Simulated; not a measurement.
# Optical response of Ag2O

Aim: the dielectric function of Ag2O, and the optical constants that follow from it. The cell comes from an older database entry, whose edges can differ from later determinations, mostly by under a per cent.

Method: DFT, PBE, plane-wave PAW, default files, scalar-relativistic, independent-particle optical response without local fields.

The database entry behind the starting cell is an old determination (1922), so it need not match the best structure at ambient conditions.

### Step 1. Set-up

Symmetry: Pn-3m, No. 224, cubic system. The conventional cell has a = 4.718 Å, b = 4.718 Å, c = 4.718 Å, α = 90.00°, β = 90.00°, γ = 90.00°. Nearest to Ag lie 2 O at 2.04 Å. Nearest to O lie 4 Ag at 2.04 Å. Farther neighbours and most contacts between anions are not listed.

### Step 2. Ground state and bands

The self-consistent density comes first; it also tells whether there is a gap, which decides the occupations and the need for a Drude term.

This step: DFT, PBE, plane-wave PAW, default files, scalar-relativistic, ground state.

File input.yaml:

```yaml
crystal:
  lattice:
    - [4.718, 0.0, 0.0]
    - [0.0, 4.718, 0.0]
    - [0.0, 0.0, 4.718]
  atoms:
    - { symbol: Ag, position: [0.75, 0.25, 0.75] }
    - { symbol: Ag, position: [0.75, 0.75, 0.25] }
    - { symbol: Ag, position: [0.25, 0.75, 0.75] }
    - { symbol: Ag, position: [0.25, 0.25, 0.25] }
    - { symbol: O, position: [0.5, 0.5, 0.5] }
    - { symbol: O, position: [0.0, 0.0, 0.0] }
kpoints:
  mp_grid: { grid: [5, 5, 5] }
  band_path:
    path:
      - [[0.0, 0.0, 0.0], [0.0, 0.5, 0.0], [0.5, 0.5, 0.0], [0.0, 0.0, 0.0], [0.5, 0.5, 0.5], [0.0, 0.5, 0.0]]
      - [[0.5, 0.5, 0.0], [0.5, 0.5, 0.5]]
    npoints: 8
scf:
  occupations: { method: fermi_dirac, width: 0.05 }
  n_extra_bands: 10
hamiltonian:
  xc: pbe
  pseudopotentials: { kind: paw }
output:
  forces: true
  stress: true
  populations: true
  write_bands: true
```

The run is started by

```console
> dft run input.yaml --threads 4 --pin off --max-ram 8192MiB --backend cpu --events-out ev --progress --plain --runs-dir out
```

Numbers of over 12 decimals in the logs are rounded to 6 here.

The log of the run:

```text
scf.n_extra_bands = 10 over 44 filled bands (N_el = 88.0): the run solves 54 bands
Engine: dft, x86_64-unknown-linux-gnu
Pseudopotentials: kind: paw
Pseudopotential: Ag, paw, valence charge 19, recommended cutoff 420 eV (normal), Ag.paw
Pseudopotential: O, paw, valence charge 6, recommended cutoff 420 eV (normal), O.paw
Functional definition: PBE
  parameter kappa = 0.804
  parameter beta = 0.066725
  exchange = pbe_x(kappa = kappa, mu = beta*pi^2/3)
  correlation = pbe_c(beta = beta)
Crystal: 6 atoms, lattice volume = 105.020 Å³
Basis set: ecut = 420 eV, 2103 PW (Γ), exchange–correlation on 64×64×64 points (8 copies of the dense FFT grid, shifted against one another)
Bands: 54, of which v1, the nominal top of the filled ones, is band 44 counted from 1 (43 counted from 0)
Symmetry: 48 space group operations
Space group: Pn-3m (ITA 224), of the structure as read, at distance tolerance 4.7e-5 Å
k-points: 10 of 125
Non-local potential: Ag, projectors of the file, l = 0: 3, l = 1: 2, l = 2: 2, l = 3: 1
Non-local potential: O, projectors of the file, l = 0: 2, l = 1: 2, l = 2: 1
PAW form: soft (Blöchl's): semilocal exchange-correlation on the pseudo side does not see the compensation charge
PAW one-centre angular grid: Ag, 590 points (default); XC on 64 Gauss nodes
PAW one-centre angular grid: O, 110 points (default); XC on 64 Gauss nodes
Initial density: superposition of atomic densities (neutral atoms: chi_scale 0, normalization atom), corrected by the library's trained network
Initial wavefunctions: pseudopotential atomic-orbital guess
Functional: x = pbe(κ = 0.804, μ = 0.219515), c = pbe(β = 0.066725)
SCF iter   1: F=—  HF=-31492.595838 eV  |F-HF|=—  |Δ(HF+E_count)|=         —  Δρ=3.43e-3  dr2=1.64e-2  ethr=1.77e-3  ⟨swp⟩=5.2  Hψ=1751  notcnv=0  defer=7
preconditioner: auto → Resta (q_TF=auto, 2.649 Å⁻¹)  ε∞=7.4  [insulator: Δε(μ)=0.461 eV  Ē_g=10.705 eV  σ=0.050 eV  W_gap=0.73  n_scr=26 (ndim 8)  ℏωp=27.1 eV  f_vac=0.035  D(μ)=0.27/eV (n_scr^D=0)  ε∞_Penn≈7.4]
SCF iter   2: F=—  HF=-31492.596131 eV  |F-HF|=—  |Δ(HF+E_count)|=   2.93e-4  Δρ=1.34e-3  dr2=1.64e-3  ethr=1.86e-5  ⟨swp⟩=2.2  Hψ=913  notcnv=0  defer=18
SCF iter   3: F=—  HF=-31492.595989 eV  |F-HF|=—  |Δ(HF+E_count)|=   1.42e-4  Δρ=5.87e-4  dr2=6.30e-4  ethr=1.86e-6  ⟨swp⟩=2.1  Hψ=684  notcnv=0  defer=18
SCF iter   4: F=—  HF=-31492.595922 eV  |F-HF|=—  |Δ(HF+E_count)|=   6.71e-5  Δρ=2.18e-4  dr2=4.59e-5  ethr=7.16e-7  ⟨swp⟩=2.2  Hψ=771  notcnv=0  defer=18
SCF iter   5: F=—  HF=-31492.595762 eV  |F-HF|=—  |Δ(HF+E_count)|=   1.60e-4  Δρ=8.81e-5  dr2=4.65e-6  ethr=5.21e-8  ⟨swp⟩=2.0  Hψ=781  notcnv=0  defer=18
SCF iter   6: F=—  HF=-31492.595765 eV  |F-HF|=—  |Δ(HF+E_count)|=   3.09e-6  Δρ=1.70e-5  dr2=1.69e-7  ethr=5.28e-9  ⟨swp⟩=2.0  Hψ=772  notcnv=0  defer=18
SCF iter   7: F=-31492.595765 eV  HF=-31492.595765 eV  |F-HF|=5.05e-9  |Δ(HF+E_count)|=   9.61e-8  Δρ=4.90e-6  dr2=1.39e-8  ethr=1.14e-10  ⟨swp⟩=8.5  Hψ=2099  notcnv=0
SCF 1 converged in 7 iterations: F = -31492.595765 eV  dr2 = 1.39e-8
  greatest PAW one-centre occupation: 1.000 electrons in one spin orbital (limit 2), on the Ag atom at site 3 (counted from 0), in its partial waves of l = 0
NSCF: frozen V_eff on 50 k-points
SCF converged after 7 iterations
Free energy (F): -31492.595765 eV
Harris-Foulkes:  -31492.595765 eV  (|F-HF|=5.05e-9)
Internal energy: -31492.593235 eV  (E = F + TS)
E sigma→0 (E₀):  -31492.594500 eV
Entropy (-TS):   -0.002530 eV (-0.422 meV/atom)
Fermi energy:    11.051167 eV
--- Per-component energies (eV) ---
  E_band       = -1329.205356
  E_kinetic    = 2456.663407
  E_local      = -11637.280498  (includes V_loc(G=0)·N_el)
  E_nonlocal   = 422.159440
  E_hartree    = 5135.512982
  E_xc         = -881.982730
  E_vxc        = -1120.947253  (∫ρ·V_xc dr)
  E_paw        = -15926.607161  (= ΣΔE_a)
  E_vpaw       = -1720.825678  (= ΣTr[D̂ρ^β])
  E_aug_tail   = 0.006179  (compensation charges beyond the density's cutoff)
  E_ewald      = -11061.064854
  E_smearing   = -0.002530  (= −TS)
  E_closure    = -0.000000  (closes the sum)
  Σ components = -31492.595765   (vs F -31492.595765, Δ=0.00e0)
--- Forces (eV/Å), atoms counted from 1 ---
  atom   1  Ag     0.00000000    -0.00000000     0.00000000
  atom   2  Ag     0.00000000    -0.00000000    -0.00000000
  atom   3  Ag     0.00000000    -0.00000000    -0.00000000
  atom   4  Ag     0.00000000     0.00000000    -0.00000000
  atom   5  O     -0.00000000     0.00000000    -0.00000000
  atom   6  O      0.00000000     0.00000000    -0.00000000
  max |Σ_I F_I| component: 4.63e-18 eV/Å
--- Stress (GPa, compression-positive) ---
        4.884713       0.000000       0.000000
       -0.000000       4.884713       0.000000
        0.000000       0.000000       4.884713
  P = ⅓ Tr σ = 4.8847 GPa (48.847 kbar)
--- Band table (eV; the first three rows and the last of 10) ---
  k-point 0: bands = [... 40 lower, 8.3315, 10.9712, 10.9712, 10.9712, 11.0017, 12.9713, 12.9713, 18.2586, ... 6 higher]
  k-point 1: bands = [... 40 lower, 8.5746, 10.0133, 10.8482, 10.8482, 11.4583, 13.5100, 13.6756, 17.6680, ... 6 higher]
  k-point 2: bands = [... 40 lower, 9.2194, 9.2194, 10.5658, 10.5658, 12.4903, 13.5371, 14.8529, 16.6303, ... 6 higher]
  k-point 9: bands = [... 40 lower, 9.4120, 9.9186, 10.1778, 10.1778, 13.4273, 13.7912, 13.7912, 15.2097, ... 6 higher]
--- Löwdin populations: 6 sites ---
  site symbol       q [e]
     0     Ag     18.4723
     1     Ag     18.4723
     2     Ag     18.4723
     3     Ag     18.4723
     4      O      6.9077
     5      O      6.9077
  spilling = 0.003355 (of n_electrons = 88.000000)
```

The job ended after 8.4 s (4 threads of AMD EPYC (Zen 3), shared host; peak memory 0.5 GiB).

The column dr2 measures how far the density is from self-consistency, as an energy; F and HF (Harris–Foulkes) agree once it is small.

Numbers from this step:

| Item | Value |
| --- | --- |
| free energy | -31492.5958 eV |
| Fermi energy | 11.05 eV |
| electrons | 88 |
| symmetry operations | 48 |
| pressure | 4.885 GPa |
| volume | 105.0 Å³ |
| gap on the path | 0 eV |

There are states at the Fermi level within the smearing, so the occupations stay smeared and the carriers get a Drude term. The cell is left with a pressure of 4.9 GPa, as it stands unrelaxed at this level.

Electronic bands along the path, in eV, zero at the Fermi level; # counts the bands kept:

```tsv
point	#23	#24	#25	#26	#27	#28	#29	#30
Γ	-2.72	-0.08	-0.08	-0.08	-0.05	1.92	1.92	7.21
halfway	-2.30	-1.38	-0.27	-0.27	0.63	2.74	2.74	6.64
X	-1.71	-1.71	-0.56	-0.56	2.00	2.00	4.65	4.65
halfway	-1.76	-1.76	-0.74	-0.74	2.11	2.11	4.03	4.03
M	-1.73	-1.73	-0.91	-0.91	2.02	2.02	3.65	3.65
halfway	-2.06	-1.49	-0.74	-0.43	1.13	2.80	3.25	5.49
Γ	-2.72	-0.08	-0.08	-0.08	-0.05	1.92	1.92	7.21
halfway	-2.21	-1.07	-1.07	-0.74	1.57	3.25	3.25	4.34
R	-1.83	-0.77	-0.77	-0.77	2.46	2.46	2.46	4.80
halfway	-1.75	-1.47	-1.08	-0.75	2.16	2.71	3.26	4.60
X	-1.71	-1.71	-0.56	-0.56	2.00	2.00	4.65	4.65
jump to M	-1.73	-1.73	-0.91	-0.91	2.02	2.02	3.65	3.65
halfway	-1.42	-1.25	-1.25	-0.81	1.85	3.21	3.21	3.43
R	-1.83	-0.77	-0.77	-0.77	2.46	2.46	2.46	4.80
```

### Step 3. Spectrum

With the density converged, the vertical transitions are summed over the zone.

This step: DFT, PBE, plane-wave PAW, default files, scalar-relativistic, independent-particle optical response without local fields.

input.yaml, the sections that differ from step 2:

```yaml
kpoints:
  mp_grid: { grid: [5, 5, 5] }
scf:
  occupations: { method: fermi_dirac, width: 0.05 }
output:
  optics:
    e_range: [0, 14]
    de: 0.05
    sigma: 0.1
    drude_damping: 0.05
    nscf_kmesh: { grid: [6, 6, 6] }
    bands: { spectra_wanted_up_to: 14 }
# crystal, hamiltonian: as in step 2
```

The log of the run:

```text
[...]
Crystal: 6 atoms, lattice volume = 105.020 Å³
Basis set: ecut = 420 eV, 2103 PW (Γ)
Bands: 53, of which v1, the nominal top of the filled ones, is band 44 counted from 1 (43 counted from 0)
[... 1 set-up line as in the run before ...]
[...]
k-points: 10 of 125
[...]
SCF iter   1: F=—  HF=-31492.596020 eV  |F-HF|=—  |Δ(HF+E_count)|=         —  Δρ=3.44e-3  dr2=1.64e-2  ethr=1.77e-3  ⟨swp⟩=5.5  Hψ=1682  notcnv=0  defer=3
[...]
SCF iter  10: F=-31492.595787 eV  HF=-31492.595787 eV  |F-HF|=0.00e0  |Δ(HF+E_count)|=  2.91e-11  Δρ=2.76e-8  dr2=9.34e-13  ethr=1.00e-12  ⟨swp⟩=7.0  Hψ=1295  notcnv=0
SCF 1 converged in 10 iterations: F = -31492.595787 eV  dr2 = 9.34e-13
[...]
NSCF: frozen V_eff on 20 k-points
output.optics: what the bands over the 82 summed would add to eps1, eps2 and the energy-loss function is held between a lower and an upper bound (8 Lanczos steps). eps1, eps2 and their loss function (loss_summed_bands) are given on every row as the summed bands alone make them. Along an axis, on a row where the two bounds hold the loss function to about 1 % of the greater of itself and 0.5 % of |1/eps|, its cell (loss_completed) is given, with the completed eps1 and eps2 that it is formed of (a cell that is left empty reads nan in the table and null in the record). The two bounds hold it so along every axis on all 280 rows up to 14.000 eV. [rest of the remark cut]
SCF converged after 10 iterations
Free energy (F): -31492.595787 eV
[...]
Internal energy: -31492.593257 eV  (E = F + TS)
E sigma→0 (E₀):  -31492.594522 eV
Entropy (-TS):   -0.002530 eV (-0.422 meV/atom)
Fermi energy:    11.051188 eV
[...]
--- Band table (eV; the first three rows and the last of 10) ---
  k-point 0: bands = [... 40 lower, 8.3315, 10.9712, 10.9712, 10.9712, 11.0017, 12.9713, 12.9713, 18.2586, ... 5 higher]
  k-point 1: bands = [... 40 lower, 8.5746, 10.0133, 10.8483, 10.8483, 11.4583, 13.5100, 13.6756, 17.6680, ... 5 higher]
  k-point 2: bands = [... 40 lower, 9.2194, 9.2194, 10.5658, 10.5658, 12.4903, 13.5371, 14.8529, 16.6303, ... 5 higher]
  k-point 9: bands = [... 40 lower, 9.4121, 9.9186, 10.1778, 10.1778, 13.4274, 13.7912, 13.7912, 15.2097, ... 5 higher]
```

It took 1.7 min on 4 threads; peak memory 1.2 GiB.

Numbers from this step:

| Item | Value |
| --- | --- |
| main peak of the optical conductivity above 1 eV, first axis | 3.272 eV |
| Drude plasma energy, first axis | 0.4111 eV |
| bands summed | 82 |
| spectra valid up to | 25.14 eV |
| program's estimate of the k-sum error in Im epsilon | 0.07 % |
| electrons in the f-sum | 32.59 |

Im ε, any direction against photon energy; read off at these points:

photon energy (eV), Im ε, any direction and a bar:
```
    0.500        0.1 
    0.750        0.0 
    1.000        0.0 
    1.250        0.0 
    1.500        0.1 
    1.750        0.1 
    2.000        0.6 #
    2.250        2.1 ####
    2.500        3.0 ######
    2.750        5.2 ##########
    3.000        9.1 #################
    3.250       15.7 ##############################
    3.500       11.8 #######################
    3.750        8.7 #################
    4.000        7.6 ###############
    4.250       10.5 ####################
    4.300       10.6 ####################
    4.500        8.1 ###############
    4.750        5.2 ##########
    5.000        5.1 ##########
    5.250        5.0 #########
    5.500        5.0 #########
    5.750        4.3 ########
    6.000        3.8 #######
    6.250        3.6 #######
    6.500        3.4 #######
    6.750        3.2 ######
    7.000        3.7 #######
    7.250        3.0 ######
    7.500        2.8 #####
    7.750        2.9 #####
    8.000        2.3 ####
    8.250        2.1 ####
    8.500        2.0 ####
    8.750        1.9 ####
    9.000        1.9 ####
    9.250        1.7 ###
    9.500        1.9 ####
    9.750        1.8 ###
   10.000        1.8 ###
   10.250        1.7 ###
   10.500        1.5 ###
   10.750        1.5 ###
   11.000        1.6 ###
   11.250        1.7 ###
   11.500        1.6 ###
   11.750        1.6 ###
   12.000        1.5 ###
   12.250        1.4 ###
   12.500        1.3 ##
   12.750        1.3 ##
   13.000        1.3 ##
   13.250        1.2 ##
   13.500        1.2 ##
   13.750        1.1 ##
   14.000        1.1 ##
```

The Re ε, any direction by photon energy:

photon energy (eV), Re ε, any direction and a bar from the least value:
```
      0.5        6.8 ################
      1.0        7.9 ##################
      1.5        8.8 ####################
      2.0       10.9 ########################
      2.5       12.2 ###########################
      3.0       13.9 ##############################
      3.5        3.0 #########
      4.0        4.1 ###########
      4.5       -1.6 
      5.0        0.6 ####
      5.5        0.2 ###
      6.0        0.4 ####
      6.5        0.5 ####
      7.0        0.6 ####
      7.5        0.5 ####
      8.0        0.1 ###
      8.5        0.5 ####
      9.0        0.6 ####
      9.5        0.9 #####
     10.0        0.8 #####
     10.5        0.8 #####
     11.0        1.1 #####
     11.5        0.9 #####
     12.0        0.8 #####
     12.5        0.9 #####
     13.0        0.9 #####
     13.5        1.0 #####
     14.0        1.1 #####
```

The reflectivity at normal incidence, any direction by photon energy; read off at these points:

photon energy (eV), reflectivity at normal incidence, any direction (%) and a bar from the least value:
```
    0.500       20.0 ###########
    0.750       21.6 #############
    1.000       22.5 #############
    1.250       23.4 ##############
    1.500       24.5 ###############
    1.750       26.0 ################
    2.000       28.7 ##################
    2.250       30.2 ###################
    2.500       31.7 ####################
    2.750       35.6 #######################
    3.000       38.5 #########################
    3.250       44.3 ##############################
    3.300       44.4 ##############################
    3.500       41.0 ###########################
    3.750       36.0 ########################
    4.000       31.4 ####################
    4.250       39.1 ##########################
    4.450       43.7 #############################
    4.500       43.3 #############################
    4.750       32.1 #####################
    5.000       28.9 ##################
    5.250       27.6 #################
    5.500       30.0 ###################
    5.750       28.0 #################
    6.000       24.6 ###############
    6.250       23.7 ##############
    6.500       22.7 #############
    6.750       20.2 ###########
    7.000       23.4 ##############
    7.150       25.6 ################
    7.250       24.1 ##############
    7.500       19.6 ###########
    7.750       22.5 #############
    8.000       20.3 ############
    8.250       16.8 #########
    8.500       15.5 ########
    8.750       13.3 ######
    9.000       13.2 ######
    9.250       11.0 ####
    9.500       11.7 #####
    9.750       11.8 #####
   10.000       11.3 #####
   10.250       10.9 ####
   10.500        9.1 ###
   10.750        8.1 ##
   11.000        9.0 ###
   11.250       10.0 ####
   11.500        9.8 ###
   11.750        9.8 ###
   12.000        9.6 ###
   12.250        8.4 ##
   12.500        7.4 ##
   12.750        7.1 #
   13.000        7.0 #
   13.250        6.5 #
   13.500        6.1 #
   13.750        5.6 
   14.000        5.3
```

Table of loss function −Im 1/ε at q → 0, any direction by energy loss; read off at these points:

energy loss (eV), loss function −Im 1/ε at q → 0, any direction and a bar:
```
    0.500      0.003 
    0.750      0.001 
    1.000      0.001 
    1.250      0.001 
    1.500      0.001 
    1.750      0.001 
    2.000      0.005 
    2.250      0.015 #
    2.500      0.019 #
    2.750      0.023 #
    3.000      0.033 ##
    3.250      0.048 ###
    3.500      0.080 ####
    3.750      0.110 ######
    4.000      0.102 ######
    4.250      0.090 #####
    4.500      0.120 ######
    4.750      0.191 ##########
    5.000      0.194 ###########
    5.250      0.195 ###########
    5.500      0.202 ###########
    5.750      0.234 #############
    6.000      0.263 ##############
    6.250      0.275 ###############
    6.500      0.285 ###############
    6.750      0.297 ################
    7.000      0.260 ##############
    7.250      0.329 ##################
    7.500      0.349 ###################
    7.750      0.347 ###################
    8.000      0.431 #######################
    8.250      0.472 ##########################
    8.500      0.472 ##########################
    8.750      0.477 ##########################
    9.000      0.482 ##########################
    9.100      0.496 ###########################
    9.250      0.474 ##########################
    9.500      0.443 ########################
    9.750      0.464 #########################
   10.000      0.468 #########################
   10.250      0.501 ###########################
   10.400      0.517 ############################
   10.500      0.511 ############################
   10.750      0.455 #########################
   11.000      0.428 #######################
   11.250      0.441 ########################
   11.500      0.473 ##########################
   11.750      0.486 ##########################
   12.000      0.515 ############################
   12.250      0.551 ##############################
   12.500      0.528 #############################
   12.750      0.505 ###########################
   13.000      0.508 ############################
   13.250      0.504 ###########################
   13.500      0.493 ###########################
   13.750      0.487 ###########################
   14.000      0.456 #########################
```

Table of refractive index n and extinction k by photon energy:

```tsv
photon energy (eV)	n	k
0.5	2.62	0.0245
1.0	2.80	0.00638
1.5	2.96	0.0109
2.0	3.31	0.0868
2.5	3.52	0.420
3.0	3.90	1.16
3.5	2.75	2.14
4.0	2.52	1.51
4.5	1.82	2.21
5.0	1.69	1.51
5.5	1.60	1.54
6.0	1.45	1.30
6.5	1.41	1.22
7.0	1.49	1.26
7.5	1.29	1.08
8.0	1.10	1.05
8.5	1.12	0.898
9.0	1.14	0.821
9.5	1.21	0.773
10.0	1.17	0.752
10.5	1.13	0.659
11.0	1.23	0.660
11.5	1.17	0.692
12.0	1.12	0.681
12.5	1.11	0.585
13.0	1.12	0.570
13.5	1.13	0.526
14.0	1.15	0.482
```

Optical constants at common wavelengths, from n + ik = √ε:

```tsv
wavelength (nm)	n	k	R (%)	1/α
1550	2.75	0.008	21.8	16 µm
633	3.26	0.056	28.2	903 nm
450	3.84	0.693	35.7	52 nm
405	3.96	1.335	40.0	24 nm
308	2.57	1.539	32.0	16 nm
248	1.69	1.508	28.9	13 nm
193	1.42	1.228	22.9	13 nm
```

A polished face would reflect 30 % of daylight and look faintly blue (CIE x = 0.298, y = 0.310 under D65).

### Step 4. Outcome

| Quantity | Value |
| --- | --- |
| gap on the path | 0 eV |
| main peak of the optical conductivity above 1 eV, first axis | 3.27 eV |
| Drude plasma energy, first axis | 0.411 eV |

At this level (PBE, independent particles) Ag2O is a semimetal or has a tiny gap, with few carriers whose number hangs on mesh and smearing, and a Drude plasma energy of 0.4 eV; it reflects 30 % at 550 nm. Along x the bare Drude plasma energy is 0.4 eV; Re ε first rises through zero at 0.15 eV, far lower, because interband transitions screen the carriers. Im ε is 4.9 there, so the loss peak at that energy is weak. A polished face would reflect 30 % of daylight and look faintly blue (CIE x = 0.298, y = 0.310 under D65). In the base run ε includes the program's bounded estimate of what the bands above those summed add. The carriers' damping of 0.05 eV is typed, not computed; at 0.8 eV the carriers give 39 % of Im ε along the first axis; the rest comes from the sum over bands, which at low energy also holds close bands and the noise of the mesh. The run has no spin polarisation; magnetic order or correlation, untested here, could change the spectrum. The gap is so small that the smearing puts carriers across it; at a true gap they would be absent, and excitons are missing too. The Fermi-Dirac width of 0.05 eV acts as an electron temperature of 580 K in the carriers' term.

[Logs are printed without paths, hosts, clocks, repeated set-up lines and the standing remarks that a program may print on its own settings, such as how far it seeks lower states.]

[Hosts, paths, dates, database ids (printed as entryN), source tags and the programs' standing remarks are cut or masked in the printed files.]
